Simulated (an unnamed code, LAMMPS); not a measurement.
**A frame of liquid (Cs,K,Li)F from 1190 K, run at 900 K (82 atoms) in motion**

Aim: follow a frame of liquid (Cs,K,Li)F from 1190 K, run at 900 K (82 atoms) for a short time with forces from DFT, then look at structure and electrons in the last frame.

Program: the unnamed code. Level of theory: Kohn-Sham DFT, revPBE, PAW (set soft_2), plane waves. Results are calculated unless marked as measured.

## 1. Starting point

The cell holds 82 atoms: 15 Cs, 8 K, 18 Li and 41 F. Its edges and angles: a = 12.696 Å, b = 12.696 Å, c = 12.696 Å, α = 90.0°, β = 90.0°, γ = 90.0°. 82 atoms (15 Cs, 8 K, 18 Li, 41 F) placed at random at 2.6 g/cm³, melted at 1800 K for 10 ps at fixed volume with the Lennard-Jones and Coulomb ion parameters for SPC/E (Joung and Cheatham, J. Phys. Chem. B 112, 9020 (2008)), full charges. Snapshot at the end of a hold of 20 ps at 1190 K and fixed volume.

Limits known from the start: The network of bonds at the start is that of the classical potential that made the cell, and needn't be the one that DFT or experiment would give. The cell was made at 1190 K but the dynamics is set to 900 K: the trajectory isn't one at 1190 K. The ion parameters were fitted for water, not for melts, so the starting structure of this cell may lie well off the real melt's. Sampling is at Γ alone, for a cell whose shortest periodic width is 13 Å. No spin–orbit coupling is included, so levels derived from the heavy atoms are approximate.

## 2. How the cell was made

A classical potential supplies the starting structure, since it reaches far longer times than DFT.

This step: classical MD, Lennard-Jones and Coulomb ion parameters for SPC/E (Joung and Cheatham, J. Phys. Chem. B 112, 9020 (2008)), full charges (LAMMPS 22 Jul 2025 - Update 4).

in.lmp

```
# melt-quench of Cs15K8Li18F41
units metal
atom_style charge
boundary p p p
region box block 0 12.6958 0 12.6958 0 12.6958
create_box 4 box
mass 1 132.9055   # Cs
mass 2 39.0983   # K
mass 3 6.9400   # Li
mass 4 18.9984   # F
create_atoms 1 random 15 886784 NULL overlap 2.1 maxtry 2000
create_atoms 2 random 8 886791 NULL overlap 2.1 maxtry 2000
create_atoms 3 random 18 886798 NULL overlap 2.1 maxtry 2000
create_atoms 4 random 41 886805 NULL overlap 2.1 maxtry 2000
pair_style lj/cut/coul/long 9.0
pair_modify mix arithmetic tail yes
pair_coeff 1 1 0.003897 3.6010   # Cs
pair_coeff 2 2 0.018634 2.8384   # K
pair_coeff 3 3 0.014602 1.4094   # Li
pair_coeff 4 4 0.000321 4.0215   # F
set type 1 charge 1
set type 2 charge 1
set type 3 charge 1
set type 4 charge -1
kspace_style pppm 1.0e-4
neigh_modify delay 0 every 1 check yes
thermo_style custom step time temp pe press density
thermo_modify norm yes
timestep 0.002
thermo 100
min_style cg
minimize 1e-4 1e-4 200 2000
reset_timestep 0
velocity all create 1800 886785 mom yes dist gaussian
# [... 14 lines left out ...]
compute msd all msd com yes
thermo 2500
fix md all nvt temp 1190 1190 0.2
run 10000 post no
print "== T1190: mean square displacement over the hold $(c_msd[4]:%.2f) A^2"
unfix md
uncompute msd
write_dump all custom T1190.dump id type xs ys zs modify sort id
```

Started as:

```
$ lmp -in in.lmp -log none -nocite
```

Numbers of over 12 decimals in the logs are rounded to 6 here.

The log of the run:

```text
LAMMPS (22 Jul 2025 - Update 4)
Created orthogonal box = (0 0 0) to (12.6958 12.6958 12.6958)
Created 15 atoms
Created 8 atoms
Created 18 atoms
Created 41 atoms
PPPM initialization ...
  G vector (1/distance) = 0.31232291
  grid = 9 9 9
  estimated relative force accuracy = 6.9587022e-05
   Step          Time           Temp          PotEng         Press         Density
         0   0              0             -0.5750321      214608.71      2.6049782
        93   0.186          0             -4.4981502     -11278.171      2.6049782
Minimization stats:
  Stopping criterion = energy tolerance
  Energy initial, next-to-last, final =
    -0.575032102532907  -4.49779540096902  -4.49815018620816
  Force two-norm initial, final = 104.39349 0.64272683
  Iterations, force evaluations = 93 120
   Step          Time           Temp          PotEng         Press         Density
         0   0              1800          -4.4981502     -1441.2081      2.6049782
       500   1              1264.8223     -4.343432      -7480.2482      2.6049782
      1000   2              1377.855      -4.3318152      2425.9648      2.6049782
   Step          Time           Temp          PotEng         Press         Density
      1000   2              1377.855      -4.3318152      2425.9648      2.6049782
      1666   3.332          1677.939      -4.2454543      13027.88       2.6049782
      2499   4.998          1463.9684     -4.2904569      5833.302       2.6049782
      3332   6.664          1631.793      -4.2323803      13792.938      2.6049782
      4165   8.33           2057.3163     -4.2617611      22621.119      2.6049782
      4998   9.996          2216.7862     -4.2618606      19574.77       2.6049782
      5831   11.662         1649.6326     -4.2553507      7418.8555      2.6049782
[... 1 line left out ...]
   Step          Time           Temp          PotEng         Press         Density
[... 5 lines left out ...]
   Step          Time           Temp          PotEng         Press         Density
[... 2 lines left out ...]
     12500   25             1310.3874     -4.3335331      3001.2136      2.6049782
     15000   30             1109.227      -4.3382733      1533.743       2.6049782
     17500   35             1350.538      -4.3327461     -1274.8874      2.6049782
     18500   37             1270.5269     -4.3403325      741.37084      2.6049782
== T1190: mean square displacement over the hold 41.96 A^2
```

## 3. Single point at the start

The forces at the start show how far the geometry lies from a minimum of this functional.

input.yaml

```yaml
crystal:
  lattice:
    - [12.6958, 0.0, 0.0]
    - [0.0, 12.6958, 0.0]
    - [0.0, 0.0, 12.6958]
  atoms:
    - { symbol: Cs, position: [0.8061, 0.69491, 0.37248] }
    - { symbol: Cs, position: [0.06893, 0.15118, 0.53157] }
    - { symbol: Cs, position: [0.2667, 0.74351, 0.52176] }
    - { symbol: Cs, position: [0.46314, 0.77094, 0.8339] }
    - { symbol: Cs, position: [0.19355, 0.96492, 0.28318] }
    - { symbol: Cs, position: [0.26499, 0.74108, 0.12207] }
    - { symbol: Cs, position: [0.91987, 0.91029, 0.60621] }
    - { symbol: Cs, position: [0.13148, 0.95798, 0.93392] }
    - { symbol: Cs, position: [0.59235, 0.65651, 0.14823] }
    - { symbol: Cs, position: [0.68321, 0.97846, 0.4898] }
    - { symbol: Cs, position: [0.18518, 0.26855, 0.16161] }
    - { symbol: Cs, position: [0.67932, 0.30078, 0.49301] }
    - { symbol: Cs, position: [0.485, 0.1203, 0.76359] }
    - { symbol: Cs, position: [0.98765, 0.44273, 0.38931] }
    - { symbol: Cs, position: [0.71222, 0.94619, 0.11236] }
    - { symbol: K, position: [0.77151, 0.36302, 0.09253] }
    - { symbol: K, position: [0.82945, 0.12794, 0.86372] }
    - { symbol: K, position: [0.0236, 0.51611, 0.0611] }
    - { symbol: K, position: [0.16027, 0.50407, 0.61354] }
    - { symbol: K, position: [0.57467, 0.74688, 0.51669] }
    - { symbol: K, position: [0.44953, 0.17816, 0.26601] }
    - { symbol: K, position: [0.10935, 0.3203, 0.87305] }
    - { symbol: K, position: [0.5835, 0.45307, 0.84338] }
    - { symbol: Li, position: [0.85348, 0.80434, 0.82697] }
    - { symbol: Li, position: [0.62162, 0.22317, 0.97162] }
    - { symbol: Li, position: [0.93351, 0.93103, 0.26384] }
    - { symbol: Li, position: [0.4356, 0.98813, 0.04656] }
    - { symbol: Li, position: [0.25989, 0.56135, 0.86802] }
    - { symbol: Li, position: [0.96558, 0.78166, 0.07498] }
    - { symbol: Li, position: [0.94075, 0.168, 0.09624] }
    - { symbol: Li, position: [0.35766, 0.97377, 0.54896] }
    - { symbol: Li, position: [0.92917, 0.49908, 0.80422] }
    - { symbol: Li, position: [0.84521, 0.18797, 0.27036] }
    - { symbol: Li, position: [0.78111, 0.60393, 0.67544] }
    - { symbol: Li, position: [0.88161, 0.30295, 0.64412] }
    - { symbol: Li, position: [0.42077, 0.4558, 0.04836] }
    - { symbol: Li, position: [0.02256, 0.696, 0.86684] }
    - { symbol: Li, position: [0.30282, 0.54064, 0.35536] }
    - { symbol: Li, position: [0.40564, 0.26722, 0.47994] }
    - { symbol: Li, position: [0.48269, 0.8549, 0.28405] }
    - { symbol: Li, position: [0.45333, 0.51324, 0.61477] }
    - { symbol: F, position: [0.54405, 0.58785, 0.97053] }
    - { symbol: F, position: [0.41617, 0.93453, 0.39771] }
    - { symbol: F, position: [0.97256, 0.31843, 0.18353] }
    - { symbol: F, position: [0.02733, 0.83807, 0.79987] }
    - { symbol: F, position: [0.3062, 0.52347, 0.1563] }
    - { symbol: F, position: [0.55013, 0.35067, 0.04924] }
    - { symbol: F, position: [0.47149, 0.83988, 0.11956] }
    - { symbol: F, position: [0.83002, 0.74337, 0.16236] }
    - { symbol: F, position: [0.78873, 0.5128, 0.22535] }
    - { symbol: F, position: [0.89043, 0.26383, 0.46545] }
    - { symbol: F, position: [0.06079, 0.85823, 0.18478] }
    - { symbol: F, position: [0.55399, 0.08421, 0.99387] }
    - { symbol: F, position: [0.38054, 0.72936, 0.33835] }
    - { symbol: F, position: [0.19057, 0.9889, 0.51765] }
    - { symbol: F, position: [0.47863, 0.89115, 0.63948] }
    - { symbol: F, position: [0.50521, 0.37486, 0.6096] }
    - { symbol: F, position: [0.88024, 0.9861, 0.40873] }
    - { symbol: F, position: [0.45792, 0.13427, 0.53584] }
    - { symbol: F, position: [0.67027, 0.15714, 0.34253] }
    - { symbol: F, position: [0.30803, 0.59809, 0.72233] }
    - { symbol: F, position: [0.03744, 0.32694, 0.67727] }
    - { symbol: F, position: [0.62679, 0.82123, 0.30936] }
    - { symbol: F, position: [0.93042, 0.41015, 0.91875] }
    - { symbol: F, position: [0.88809, 0.66796, 0.76474] }
    - { symbol: F, position: [0.35659, 0.52339, 0.49215] }
    - { symbol: F, position: [0.09401, 0.69922, 0.00118] }
    - { symbol: F, position: [0.30333, 0.30424, 0.35276] }
    - { symbol: F, position: [0.66618, 0.22884, 0.81868] }
    - { symbol: F, position: [0.13819, 0.58114, 0.42831] }
    - { symbol: F, position: [0.82484, 0.44252, 0.6834] }
    - { symbol: F, position: [0.95969, 0.07729, 0.22465] }
    - { symbol: F, position: [0.03381, 0.17504, 0.95641] }
    - { symbol: F, position: [0.31303, 0.08001, 0.14166] }
    - { symbol: F, position: [0.34623, 0.92987, 0.91319] }
    - { symbol: F, position: [0.31283, 0.40866, 0.93878] }
    - { symbol: F, position: [0.11061, 0.56242, 0.82219] }
    - { symbol: F, position: [0.86235, 0.87848, 0.96616] }
    - { symbol: F, position: [0.79019, 0.16277, 0.04891] }
    - { symbol: F, position: [0.81659, 0.09031, 0.64695] }
    - { symbol: F, position: [0.59602, 0.61077, 0.68034] }
    - { symbol: F, position: [0.77119, 0.74744, 0.58167] }
kpoints:
  mp_grid: { grid: [1, 1, 1] }
hamiltonian:
  xc: revpbe
scf:
  occupations: { method: fermi_dirac, width: 0.078 }
output:
  forces: true
```

Started as:

```
$ dft run input.yaml --threads 4 --pin off --max-ram 8192MiB --backend cpu --events-out ev --progress --plain --runs-dir out
```

The log of the run:

```text
Engine: dft, aarch64-unknown-linux-gnu
Pseudopotentials: kind: paw
Pseudopotential: Cs, paw, valence charge 9, recommended cutoff 420 eV (normal), Cs.paw
Pseudopotential: K, paw, valence charge 9, recommended cutoff 420 eV (normal), K.paw
Pseudopotential: Li, paw, valence charge 3, recommended cutoff 420 eV (normal), Li.paw
Pseudopotential: F, paw, valence charge 7, recommended cutoff 420 eV (normal), F.paw
Functional definition: revPBE
  parameter kappa = 1.245
  parameter beta = 0.066725
  exchange = pbe_x(kappa = kappa, mu = beta*pi^2/3)
  correlation = pbe_c(beta = beta)
Crystal: 82 atoms, lattice volume = 2046.351 Å³
Basis set: ecut = 420 eV, 40099 PW (Γ), exchange–correlation on 180×180×180 points (8 copies of the dense FFT grid, shifted against one another)
Bands: 356, of which v1, the nominal top of the filled ones, is band 274 counted from 1 (273 counted from 0)
Symmetry: 1 space group operations
Space group: P1 (ITA 1), of the structure as read, at distance tolerance 1.3e-4 Å
k-points: 1
Non-local potential: Cs, projectors of the file, l = 0: 3, l = 1: 2, l = 2: 2, l = 3: 2
Non-local potential: K, projectors of the file, l = 0: 3, l = 1: 2, l = 2: 2
Non-local potential: Li, projectors of the file, l = 0: 3, l = 1: 2, l = 2: 1
Non-local potential: F, projectors of the file, l = 0: 2, l = 1: 2, l = 2: 1
PAW form: soft (Blöchl's): semilocal exchange-correlation on the pseudo side does not see the compensation charge
PAW frozen core: Cs, regenerated for the run's functional, and the local potential with it (the file was generated under x = pbe(κ = 0.804, μ = 0.219515), c = pbe(β = 0.066725))
PAW frozen core: K, regenerated for the run's functional, and the local potential with it (the file was generated under x = pbe(κ = 0.804, μ = 0.219515), c = pbe(β = 0.066725))
PAW frozen core: F, regenerated for the run's functional, and the local potential with it (the file was generated under x = pbe(κ = 0.804, μ = 0.219515), c = pbe(β = 0.066725))
PAW one-centre angular grid: Cs, 194 points (default); XC on 64 Gauss nodes
PAW one-centre angular grid: K, 110 points (default); XC on 64 Gauss nodes
PAW one-centre angular grid: Li, 110 points (default); XC on 64 Gauss nodes
PAW one-centre angular grid: F, 110 points (default); XC on 64 Gauss nodes
Initial density: superposition of atomic densities (neutral atoms: chi_scale 0, normalization atom), corrected by the library's trained network
Initial wavefunctions: pseudopotential atomic-orbital guess
Functional: x = revpbe(κ = 1.245, μ = 0.219515), c = pbe(β = 0.066725)
SCF iter   1: F=—  HF=-134486.362417 eV  |F-HF|=—  |Δ(HF+E_count)|=         —  Δρ=3.64e-3  dr2=2.97e-1  ethr=1.77e-3  ⟨swp⟩=7.0  Hψ=1686  notcnv=0  defer=46
preconditioner: auto → Resta (q_TF=auto, 2.190 Å⁻¹)  ε∞=2.6  [insulator: Δε(μ)=4.011 eV  Ē_g=14.492 eV  σ=0.078 eV  W_gap=1.00  n_scr=364 (ndim 8)  ℏωp=18.2 eV  f_vac=0.254  D(μ)=0.00/eV (n_scr^D=0)  ε∞_Penn≈2.6]
SCF iter   2: F=—  HF=-134486.310230 eV  |F-HF|=—  |Δ(HF+E_count)|=   5.22e-2  Δρ=2.07e-3  dr2=4.44e-2  ethr=5.43e-5  ⟨swp⟩=2.0  Hψ=661  notcnv=0  defer=77
SCF iter   3: F=—  HF=-134486.306056 eV  |F-HF|=—  |Δ(HF+E_count)|=   4.17e-3  Δρ=6.98e-4  dr2=1.45e-2  ethr=8.10e-6  ⟨swp⟩=2.0  Hψ=528  notcnv=0  defer=39
automatic band count: iteration 3 solves 318 bands in place of 356: the levels show a gap, and the empty bands left out lie too high to hold charge; the band table lists the bands solved (type scf.n_extra_bands for more)
SCF iter   4: F=—  HF=-134486.306951 eV  |F-HF|=—  |Δ(HF+E_count)|=   8.95e-4  Δρ=3.86e-4  dr2=3.86e-3  ethr=2.65e-6  ⟨swp⟩=2.0  Hψ=403  notcnv=0  defer=39
SCF iter   5: F=—  HF=-134486.306606 eV  |F-HF|=—  |Δ(HF+E_count)|=   3.46e-4  Δρ=1.30e-4  dr2=4.17e-4  ethr=7.05e-7  ⟨swp⟩=2.0  Hψ=532  notcnv=0  defer=39
SCF iter   6: F=—  HF=-134486.306517 eV  |F-HF|=—  |Δ(HF+E_count)|=   8.86e-5  Δρ=2.40e-5  dr2=1.94e-5  ethr=7.60e-8  ⟨swp⟩=2.0  Hψ=524  notcnv=0  defer=39
SCF iter   7: F=—  HF=-134486.306919 eV  |F-HF|=—  |Δ(HF+E_count)|=   4.02e-4  Δρ=1.93e-5  dr2=5.30e-6  ethr=3.54e-9  ⟨swp⟩=2.0  Hψ=592  notcnv=0  defer=39
SCF iter   8: F=—  HF=-134486.306919 eV  |F-HF|=—  |Δ(HF+E_count)|=   5.39e-7  Δρ=4.85e-6  dr2=3.94e-7  ethr=9.67e-10  ⟨swp⟩=2.0  Hψ=527  notcnv=0  defer=39
SCF iter   9: F=-134486.306919 eV  HF=-134486.306919 eV  |F-HF|=2.34e-8  |Δ(HF+E_count)|=   4.12e-7  Δρ=1.35e-6  dr2=4.36e-8  ethr=1.82e-11  ⟨swp⟩=4.0  Hψ=1061  notcnv=0
SCF 1 converged in 9 iterations: F = -134486.306919 eV  dr2 = 4.36e-8
  greatest PAW one-centre occupation: 1.000 electrons in one spin orbital (limit 2), on the Li atom at site 37 (counted from 0), in its partial waves of l = 0
SCF converged after 9 iterations
Free energy (F): -134486.306919 eV
Harris-Foulkes:  -134486.306919 eV  (|F-HF|=2.34e-8)
Internal energy: -134486.306919 eV  (E = F + TS)
E sigma→0 (E₀):  -134486.306919 eV
Fermi energy:    2.747538 eV
--- Per-component energies (eV) ---
  E_band       = -5293.432990
  E_kinetic    = 13059.278061
  E_local      = -46054.932989  (includes V_loc(G=0)·N_el)
  E_nonlocal   = 2914.558462
  E_hartree    = 17973.330762
  E_xc         = -7236.645658
  E_vxc        = -7722.840266  (∫ρ·V_xc dr)
  E_paw        = -91010.392925  (= ΣΔE_a)
  E_vpaw       = -3436.238901  (= ΣTr[D̂ρ^β])
  E_aug_tail   = 0.084787  (compensation charges beyond the density's cutoff)
  E_ewald      = -24130.062751
  E_core_change = -1.524669  (= ΣΔE_core)
  E_smearing   = -0.000000  (= −TS)
  E_closure    = 0.000000  (closes the sum)
  Σ components = -134486.306919   (vs F -134486.306919, Δ=0.00e0)
--- Forces (eV/Å), atoms counted from 1 ---
  atom   1  Cs     0.24586546    -0.27109543    -0.64903413
  atom   2  Cs    -0.19339267     0.42199177    -0.06216224
  atom   3  Cs     0.05275852     0.22893611     0.12671802
  atom   4  Cs     0.23029365    -0.26345619    -0.25901243
  atom   5  Cs     0.87644318     0.76307196     1.01628021
  atom   6  Cs     0.61498041    -0.24741155     0.30840022
  atom   7  Cs     0.77796372    -0.41896184     0.27066393
  atom   8  Cs     0.12588725     0.43921013     0.24030577
  atom   9  Cs     0.51607061    -0.21476323     0.95900092
  atom  10  Cs    -0.88887342     0.78840493    -0.16404078
  atom  11  Cs     0.48621149     0.08062682    -0.13162864
  atom  12  Cs    -0.32119478     0.29981819     0.40598511
  atom  13  Cs    -0.16090737    -0.12115283    -0.10990021
  atom  14  Cs    -0.46278953    -0.20244178    -0.47154525
[...]
atom  81  F     -0.01707511    -0.35703370    -0.17797479
  atom  82  F     -0.07025487    -0.35144078     0.23772017
  max |Σ_I F_I| component: 7.15e-5 eV/Å
```

Wall time 17 s (4 threads of Arm Neoverse V2, shared host); peak memory 2.4 GiB; 64 s of CPU time.

Numbers from this run:

```
free energy            : -134486.3069 eV
free energy per atom   : -1640.0769 eV/atom
SCF cycles             : 9
r.m.s. force component : 0.4634 eV/Å
longest force          : 1.822 eV/Å
Fermi energy           : 2.748 eV
```

The r.m.s. force component of 0.46 eV/Å sets the starting point.

Length of the force by element:

| element | coordination | atoms | mean length of the force (eV/Å) | spread | least | most |
| --- | --- | --- | --- | --- | --- | --- |
| Cs | all | 15 | 0.686 | 0.360 | 0.229 | 1.54 |
| F | all | 41 | 0.774 | 0.361 | 0.253 | 1.82 |
| K | all | 8 | 0.608 | 0.157 | 0.300 | 0.845 |
| Li | all | 18 | 0.718 | 0.288 | 0.249 | 1.26 |

(Part 1 of 3 ends here.)

[Logs are printed without paths, hosts, clocks, repeated set-up lines and the standing remarks that a program may print on its own settings, such as how far it seeks lower states.]

[Hosts, paths, dates, database ids (printed as entryN), source tags and the programs' standing remarks are cut or masked in the printed files.]
